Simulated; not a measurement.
# SnS2 (P-3m1): band gap by G0W0 on PBE

Aim: the quasiparticle gap of SnS2 (P-3m1), starting from PBE.

Main program and level: unnamed code; PBE, then G0W0 on it, plane waves, PAW.

### Step 1. Set-up

The structure is trigonal, space group P-3m1 (No. 164). The conventional cell has a = 3.646 Å, b = 3.646 Å, c = 5.893 Å, α = 90.00°, β = 90.00°, γ = 120.00°. Nearest to Sn lie 6 S at 2.58 Å. Nearest to S lie 3 Sn at 2.58 Å. Farther neighbours and most contacts between anions are not listed.

Geometry: measured lattice cell, ions relaxed with PBE; the structure entry is the Materials Project's. The runs that relaxed it are not among those shown. The default PAW set here is soft_2. Its files were made with PBE.

### Step 2. The PBE band structure

Levels along a band path and on the mesh show where this functional puts the band edges.

This step: DFT, PBE, plane waves, PAW.

Contents of input.yaml:

```yaml
crystal:
  lattice:
    - [3.6456, 0.0, 0.0]
    - [-1.8228, 3.157182, 0.0]
    - [0.0, 0.0, 5.8934]
  atoms:
    - { symbol: Sn, position: [0.0, 0.0, 0.0] }
    - { symbol: S, position: [0.3333333333, 0.6666666667, 0.252241485] }
    - { symbol: S, position: [0.6666666667, 0.3333333333, 0.747758515] }
kpoints:
  mp_grid: { grid: [12, 12, 4] }
  band_path:
    path:
      - [[0.0, 0.0, 0.0], [0.50000001, -2.0e-08, 0.0], [0.33333334, 0.33333331, 0.0], [0.0, 0.0, 0.0], [0.0, 0.0, 0.5], [0.50000001, -2.0e-08, 0.5], [0.33333334, 0.33333331, 0.5], [0.0, 0.0, 0.5]]
      - [[0.50000001, -2.0e-08, 0.5], [0.50000001, -2.0e-08, 0.0]]
      - [[0.33333334, 0.33333331, 0.5], [0.33333334, 0.33333331, 0.0]]
    npoints: 10
hamiltonian:
  xc: pbe
scf:
  occupations: { method: fermi_dirac, width: 0.02 }
  n_extra_bands: 5
output:
  eigenvalues: true
  write_density: true
  write_potential: true
  elf: true
  volumetric_format: npy
```

Started as:

```
> dft run input.yaml --threads 3 --pin off --max-ram 92160MiB --backend cuda --events-out ev --progress --plain --runs-dir out --devices 1 --max-vram 13GiB
```

Numbers of over 12 decimals in the logs are rounded to 6 here.

What it wrote:

```text
scf.n_extra_bands = 5 over 13 filled bands (N_el = 26.0): the run solves 18 bands
GPUs: using 1 of 1 available (devices: 1).
Engine: dft, x86_64-unknown-linux-gnu
Pseudopotentials: kind: paw
Pseudopotential: Sn, paw, valence charge 14, recommended cutoff 420 eV (normal), Sn.paw
Pseudopotential: S, paw, valence charge 6, recommended cutoff 420 eV (normal), S.paw
Functional definition: PBE
  parameter kappa = 0.804
  parameter beta = 0.066725
  exchange = pbe_x(kappa = kappa, mu = beta*pi^2/3)
  correlation = pbe_c(beta = beta)
device memory: the entry about to start is reckoned to put 2.3 GiB on a device that reports 43.5 GiB free (of which the cap on the GPU budget leaves the run 13.0 GiB)
GPU FFT provider: cuFFT
GPU libraries: cuBLAS 13.8.2, cuFFT 12.4.0, cuSOLVER 12.3.4
Crystal: 3 atoms, lattice volume = 67.832 Å³
Basis set: ecut = 420 eV, 1315 PW (Γ)
Bands: 18, of which v1, the nominal top of the filled ones, is band 13 counted from 1 (12 counted from 0)
Symmetry: 12 space group operations
Space group: P-3m1 (ITA 164), of the structure as read, at distance tolerance 4.1e-5 Å
k-points: 69 of 576
Non-local potential: Sn, projectors of the file, l = 0: 2, l = 1: 2, l = 2: 2, l = 3: 2
Non-local potential: S, projectors of the file, l = 0: 2, l = 1: 2, l = 2: 2
PAW form: soft (Blöchl's): semilocal exchange-correlation on the pseudo side does not see the compensation charge
PAW one-centre angular grid: Sn, 590 points (default); XC on 64 Gauss nodes
PAW one-centre angular grid: S, 110 points (default); XC on 64 Gauss nodes
Initial density: superposition of atomic densities (neutral atoms: chi_scale 0, normalization atom), corrected by the library's trained network
Initial wavefunctions: pseudopotential atomic-orbital guess
GPU buffer pool allocated for 25000 grid points (all kernels)
GPU transforms: local potential and band sums: pruned to the plane-wave sphere, on 25×25×40
Functional: x = pbe(κ = 0.804, μ = 0.219515), c = pbe(β = 0.066725)
SCF iter   1: F=—  HF=-7829.414967 eV  |F-HF|=—  |Δ(HF+E_count)|=         —  Δρ=1.15e-3  dr2=6.42e-4  ethr=1.77e-3  ⟨swp⟩=7.1  Hψ=7705  notcnv=0
preconditioner: auto → Resta (q_TF=auto, 2.325 Å⁻¹)  ε∞=2.9  [insulator: Δε(μ)=1.426 eV  Ē_g=16.525 eV  σ=0.020 eV  W_gap=1.00  n_scr=22 (ndim 8)  ℏωp=23.0 eV  f_vac=0.022  D(μ)=0.00/eV (n_scr^D=0)  ε∞_Penn≈2.9]
SCF iter   2: F=—  HF=-7829.414574 eV  |F-HF|=—  |Δ(HF+E_count)|=   3.92e-4  Δρ=6.21e-4  dr2=2.68e-4  ethr=2.47e-6  ⟨swp⟩=2.0  Hψ=2763  notcnv=0  defer=24
SCF iter   3: F=—  HF=-7829.414730 eV  |F-HF|=—  |Δ(HF+E_count)|=   1.56e-4  Δρ=3.57e-4  dr2=5.19e-5  ethr=1.03e-6  ⟨swp⟩=2.0  Hψ=2300  notcnv=0  defer=24
SCF iter   4: F=—  HF=-7829.414711 eV  |F-HF|=—  |Δ(HF+E_count)|=   1.96e-5  Δρ=1.53e-4  dr2=1.10e-5  ethr=2.00e-7  ⟨swp⟩=2.0  Hψ=1521  notcnv=0  defer=24
SCF iter   5: F=—  HF=-7829.414707 eV  |F-HF|=—  |Δ(HF+E_count)|=   3.41e-6  Δρ=2.29e-5  dr2=7.72e-7  ethr=4.24e-8  ⟨swp⟩=2.0  Hψ=2070  notcnv=0  defer=24
SCF iter   6: F=-7829.414707 eV  HF=-7829.414707 eV  |F-HF|=1.59e-8  |Δ(HF+E_count)|=   1.59e-7  Δρ=7.03e-6  dr2=3.17e-8  ethr=3.85e-10  ⟨swp⟩=4.9  Hψ=4567  notcnv=0
SCF 1 converged in 6 iterations: F = -7829.414707 eV  dr2 = 3.17e-8
  greatest PAW one-centre occupation: 0.993 electrons in one spin orbital (limit 2), on the Sn atom at site 0 (counted from 0), in its partial waves of l = 2
device memory: the entry about to start is reckoned to put 1.7 GiB on a device that reports 43.8 GiB free (of which the cap on the GPU budget leaves the run 13.0 GiB)
NSCF: frozen V_eff on 93 k-points, pencils in batches of 32, up to order 80
SCF converged after 6 iterations
Free energy (F): -7829.414707 eV
Harris-Foulkes:  -7829.414707 eV  (|F-HF|=1.59e-8)
Internal energy: -7829.414707 eV  (E = F + TS)
E sigma→0 (E₀):  -7829.414707 eV
Fermi energy:    7.261493 eV
--- Per-component energies (eV) ---
  E_band       = -118.147647
  E_kinetic    = 400.916728
  E_local      = -1575.098490  (includes V_loc(G=0)·N_el)
  E_nonlocal   = 27.068056
  E_hartree    = 836.470361
  E_xc         = -574.896001
  E_vxc        = -269.009336  (∫ρ·V_xc dr)
  E_paw        = -5343.264032  (= ΣΔE_a)
  E_vpaw       = -374.968596  (= ΣTr[D̂ρ^β])
  E_aug_tail   = 0.000003  (compensation charges beyond the density's cutoff)
  E_ewald      = -1600.611332
  E_smearing   = -0.000000  (= −TS)
  E_closure    = -0.000000  (closes the sum)
  Σ components = -7829.414707   (vs F -7829.414707, Δ=0.00e0)
--- Band table (eV; the first three rows and the last of 69) ---
  k-point 0: bands = [... 9 lower, 5.9439, 6.2043, 6.2043, 6.5233, 8.4547, 10.2346, 11.9961, 11.9961, ... 1 higher]
  k-point 1: bands = [... 9 lower, 5.8887, 5.8887, 6.2849, 6.2849, 9.1683, 10.2744, 11.8603, 11.8603, ... 1 higher]
  k-point 2: bands = [... 9 lower, 5.8502, 5.8502, 6.3492, 6.3492, 9.6539, 10.3025, 11.7331, 11.7331, ... 1 higher]
  k-point 68: bands = [... 9 lower, 2.4935, 2.9738, 6.1859, 6.1859, 9.5303, 11.8045, 11.8045, 13.5501, ... 1 higher]
```

Wall time 8.5 s (1 × NVIDIA H100 80GB HBM3 (shared by 6 runs) with 3 threads of AMD EPYC 7R13 (Zen 3), shared host); peak memory 0.92 GiB.

Numbers from this step:

```
filled bands         : 13
gap                  : 1.382 eV
valence top at       : k = (0.067, 0.067, 0.000)
conduction bottom at : k = (0.500, 0.000, 0.350)
least direct gap     : 1.885 eV
```

Over mesh and path the gap is 1.382 eV, from k = (0.067, 0.067, 0.000) to k = (0.500, 0.000, 0.350). The least direct gap found is 1.885 eV, at k = (0.000, 0.417, 0.250). On the 12×12×4 mesh alone the same run gives 1.427 eV, so that mesh misses an edge of PBE: 1.427 − 1.382 = +0.045 eV.

Electronic bands along the path, in eV, zero at the top of the highest nominally filled band:

| point | band 10 | band 11 | band 12 | band 13 | band 14 | band 15 | band 16 | band 17 |
| --- | --- | --- | --- | --- | --- | --- | --- | --- |
| Γ | -0.61 | -0.35 | -0.35 | -0.03 | 1.90 | 3.68 | 5.45 | 5.45 |
| halfway | -2.17 | -1.81 | -0.21 | -0.14 | 2.58 | 4.66 | 6.12 | 6.25 |
| M | -2.77 | -2.50 | -1.08 | -0.29 | 1.71 | 4.45 | 5.88 | 6.04 |
| halfway | -3.13 | -2.71 | -1.19 | -1.12 | 2.04 | 5.75 | 6.08 | 6.69 |
| K | -3.53 | -3.19 | -1.45 | -1.45 | 1.94 | 6.84 | 6.84 | 7.69 |
| halfway | -3.25 | -1.27 | -1.16 | -0.17 | 2.73 | 5.68 | 5.73 | 6.40 |
| Γ | -0.61 | -0.35 | -0.35 | -0.03 | 1.90 | 3.68 | 5.45 | 5.45 |
| halfway | -0.66 | -0.66 | -0.27 | -0.27 | 2.62 | 3.72 | 5.31 | 5.31 |
| A | -0.70 | -0.70 | -0.20 | -0.20 | 3.10 | 3.75 | 5.18 | 5.18 |
| halfway | -1.66 | -1.63 | -1.33 | -0.40 | 2.31 | 5.13 | 6.24 | 6.38 |
| L | -2.33 | -1.82 | -0.75 | -0.65 | 1.44 | 4.64 | 5.47 | 6.34 |
| halfway | -3.39 | -2.58 | -0.58 | -0.41 | 2.31 | 5.10 | 5.83 | 6.25 |
| H | -4.06 | -3.58 | -0.36 | -0.36 | 2.98 | 5.25 | 5.25 | 7.00 |
| halfway | -2.58 | -1.76 | -0.87 | -0.76 | 2.72 | 5.34 | 6.31 | 6.32 |
| A | -0.70 | -0.70 | -0.20 | -0.20 | 3.10 | 3.75 | 5.18 | 5.18 |
| jump to L | -2.33 | -1.82 | -0.75 | -0.65 | 1.44 | 4.64 | 5.47 | 6.34 |
| halfway | -2.42 | -2.37 | -0.74 | -0.47 | 1.43 | 4.55 | 6.19 | 6.42 |
| M | -2.77 | -2.50 | -1.08 | -0.29 | 1.71 | 4.45 | 5.88 | 6.04 |
| jump to H | -4.06 | -3.58 | -0.36 | -0.36 | 2.98 | 5.25 | 5.25 | 7.00 |
| halfway | -3.83 | -3.39 | -0.89 | -0.89 | 2.43 | 5.99 | 5.99 | 7.37 |
| K | -3.53 | -3.19 | -1.45 | -1.45 | 1.94 | 6.84 | 6.84 | 7.69 |

Electrostatic potential energy in the ac plane at fractional y = 0.000, with atoms of Sn within 0.2 Å of it. With pseudopotentials it is smooth inside the atoms' cores, unlike the true potential.

Values in eV, 22 rows by 14 columns, each cell a mean:
```
 25  23   2 -11  -3   5   8   9   8   4  -5 -10   9  24
 13   5  -8  -9   1   6   8   9   8   5  -1 -10  -6   8
 -9 -11  -9  -1   4   7   8   8   8   7   4  -4 -10 -10
 -5  -3   1   5   7   7   7   7   7   7   7   4   0  -4
  4   5   7   8   8   7   6   5   6   7   8   8   6   5
  9   9   9  10   9   7   6   5   6   8   9  10   9   9
 11  11  11  11  10   9   7   7   8   9  10  11  11  11
 12  12  12  11  11  10   9   9   9  10  11  11  12  12
 12  12  12  12  12  11  11  11  11  11  12  12  12  12
 12  12  12  12  12  12  12  12  12  12  12  12  12  12
 12  13  13  12  12  12  12  12  12  12  12  13  13  13
 12  12  12  12  12  12  12  12  12  12  12  12  12  12
 12  12  12  12  12  12  11  11  11  12  12  12  12  12
 12  12  12  12  11  11  10  10  10  11  11  12  12  12
 11  11  11  11  10   9   8   7   8   9  10  11  11  11
  9  10  10  10   9   8   6   6   7   8   9  10  10  10
  6   7   8   8   8   7   6   5   6   8   8   8   7   6
 -3  -1   3   6   7   7   7   6   7   7   7   5   2  -1
-11 -11  -7   1   5   7   8   8   8   7   5  -1  -8 -11
  6  -1 -10  -7   2   7   8   9   8   6   0 -10  -9   1
 25  20   0 -11  -2   6   8   9   8   4  -4 -11   6  23
 25  25   7 -11  -4   5   8   9   8   3  -7  -9  14  25
```
Columns run along a (3.6 Å; values clipped at the 3rd and 97th percentile), rows up along c (5.9 Å). Atoms in or near the plane, at fractional coordinates: Sn at (0.00, 0.00).

Valence density in the ac plane at fractional y = 0.000, with atoms of Sn within 0.2 Å of it. It is the smooth field of the valence electrons, not physical close to the nuclei.

Values in e/Å³, 22 rows by 14 columns, each cell a mean:
```
12  8  3  1  0  0  0  0  0  0  0  1  4  9
 5  4  2  1  0  0  0  0  0  0  0  1  2  4
 2  1  1  0  0  0  0  0  0  0  0  0  1  1
 0  0  0  0  0  0  0  0  0  0  0  0  0  0
 0  0  0  0  0  0  0  0  0  0  0  0  0  0
 0  0  0  0  0  0  0  0  0  0  0  0  0  0
 0  0  0  0  0  0  0  0  0  0  0  0  0  0
 0  0  0  0  0  0  0  0  0  0  0  0  0  0
 0  0  0  0  0  0  0  0  0  0  0  0  0  0
 0  0  0  0  0  0  0  0  0  0  0  0  0  0
 0  0  0  0  0  0  0  0  0  0  0  0  0  0
 0  0  0  0  0  0  0  0  0  0  0  0  0  0
 0  0  0  0  0  0  0  0  0  0  0  0  0  0
 0  0  0  0  0  0  0  0  0  0  0  0  0  0
 0  0  0  0  0  0  0  0  0  0  0  0  0  0
 0  0  0  0  0  0  0  0  0  0  0  0  0  0
 0  0  0  0  0  0  0  0  0  0  0  0  0  0
 0  0  0  0  0  0  0  0  0  0  0  0  0  0
 1  1  1  0  0  0  0  0  0  0  0  0  1  1
 4  3  1  1  0  0  0  0  0  0  0  1  2  3
10  7  3  1  0  0  0  0  0  0  0  1  4  8
15 11  4  1  0  0  0  0  0  0  0  2  6 12
```
Columns run along a (3.6 Å), rows up along c (5.9 Å). Atoms in or near the plane, at fractional coordinates: Sn at (0.00, 0.00).

(Continued in part 2 of 2.)

[Paths, hosts, dates, memory and timing lines, banners, echoed tables and standing remarks are left out of the program output.]

[Logs are printed without paths, hosts, clocks, repeated set-up lines and the standing remarks that a program may print on its own settings, such as how far it seeks lower states.]

[Runs of the session that timed out or met a known fault of the program may be left out.]

[Cells called generated may have been cut or substituted from an entry of the Crystallography Open Database or the Materials Project.]

[Hosts, paths, dates, database ids (printed as entryN), source tags and the programs' standing remarks are cut or masked in the printed files.]

[Where an RPA ε∞ is given, it is that of the G0W0 mesh and is not shown converged in it. Names of k-points follow the symmetry that the program found, which can be lower than the space group named. Band edges on a path are those of the sampled points; other points can move an edge, and change direct to indirect where valleys lie close.]

[Hybrid gaps are those of their k-mesh and are not shown converged in it.]
